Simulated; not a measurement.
Consider Mn2As, space group P4/nmm.

Symmetry: P4/nmm, No. 129, tetragonal system. Conventional cell: a = 3.769 Å, b = 3.769 Å, c = 6.278 Å, α = 90.00°, β = 90.00°, γ = 90.00°. Nearest to Mn lie 4 As at 2.51 Å and 8 Mn at 2.67 to 2.80 Å. Nearest to Mn lie 5 As at 2.54 to 2.70 Å and 4 Mn at 2.80 Å. As has 9 Mn at 2.51 to 2.70 Å nearest. Farther neighbours are not listed.

```cif
data_structure
_symmetry_space_group_name_H-M 'P 1'
_symmetry_Int_Tables_number 1
_cell_length_a 3.7690
_cell_length_b 3.7690
_cell_length_c 12.5560
_cell_angle_alpha 90.000
_cell_angle_beta 90.000
_cell_angle_gamma 90.000
_cell_volume 178.36
loop_
_atom_site_label
_atom_site_type_symbol
_atom_site_fract_x
_atom_site_fract_y
_atom_site_fract_z
_atom_site_occupancy
Mn1 Mn 0.00000 0.00000 0.00000 1
Mn2 Mn 0.00000 0.00000 0.50000 1
Mn3 Mn 0.50000 0.50000 0.00000 1
Mn4 Mn 0.50000 0.50000 0.50000 1
Mn5 Mn 0.50000 0.00000 0.33500 1
Mn6 Mn 0.50000 0.00000 0.83500 1
Mn7 Mn 0.00000 0.50000 0.16500 1
Mn8 Mn 0.00000 0.50000 0.66500 1
As9 As 0.50000 0.00000 0.13250 1
As10 As 0.50000 0.00000 0.63250 1
As11 As 0.00000 0.50000 0.36750 1
As12 As 0.00000 0.50000 0.86750 1
```

Method: PBE; plane-wave spin-polarised DFT, collinear, PAW, self-consistent single point; PAW set soft_1. Settings: cutoff 420 eV, 8×8×4 k-mesh, Fermi-Dirac occupations, smearing width 0.05 eV, search for lower states off, initial order antiferro q=(0,0,1/2) +-+-+--+, supercell matrix ([1, 0, 0], [0, 1, 0], [0, 0, 2]), start orbitals atoms, PAW set soft 1, starting moments 3.5 -3.5 3.5 -3.5 3.5 -3.5 -3.5 3.5 0 0 0 0 μB. Functional: PBE. The cell is a database entry; whether it is the phase that this substance takes at low temperature was not checked, so the results belong to this structure alone. The program's own search for lower states was off in the run that this rests on.

Q: Predict the site moment.

Opposed moments of equal size cancel, so the cell has no net moment. Symmetry leaves 3 kinds of site among the 12 atoms, and equivalent atoms carry values of equal size. Of the site moment by atom, the largest in size is 3.43 μB, on Mn5.

Site moment by atom:

| atom | site moment (μB) |
| --- | --- |
| Mn1 | 1.95 |
| Mn2 | -1.95 |
| Mn3 | 1.95 |
| Mn4 | -1.95 |
| Mn5 | 3.43 |
| Mn6 | -3.43 |
| Mn7 | -3.43 |
| Mn8 | 3.43 |
| As9 | -0.05 |
| As10 | 0.05 |
| As11 | 0.05 |
| As12 | -0.05 |

Measured cost: 28 s on 4 threads of Arm Neoverse V1, shared host (SCF, PBE, spin-polarised, Mn2As, 12 atoms, k-mesh 8×8×4, cutoff 420 eV).

[Logs and program files are shortened in this print: banners, set-up blocks, solver, clock and traceback lines can be left out without a mark of their own.]

[Logs are printed without paths, hosts, clocks, repeated set-up lines and the standing remarks that a program may print on its own settings, such as how far it seeks lower states.]

[Hosts, paths, dates, database ids (printed as entryN), source tags and the programs' standing remarks are cut or masked in the printed files.]

[Where a cell is said to come from a database of computed structures, the database is the Materials Project.]
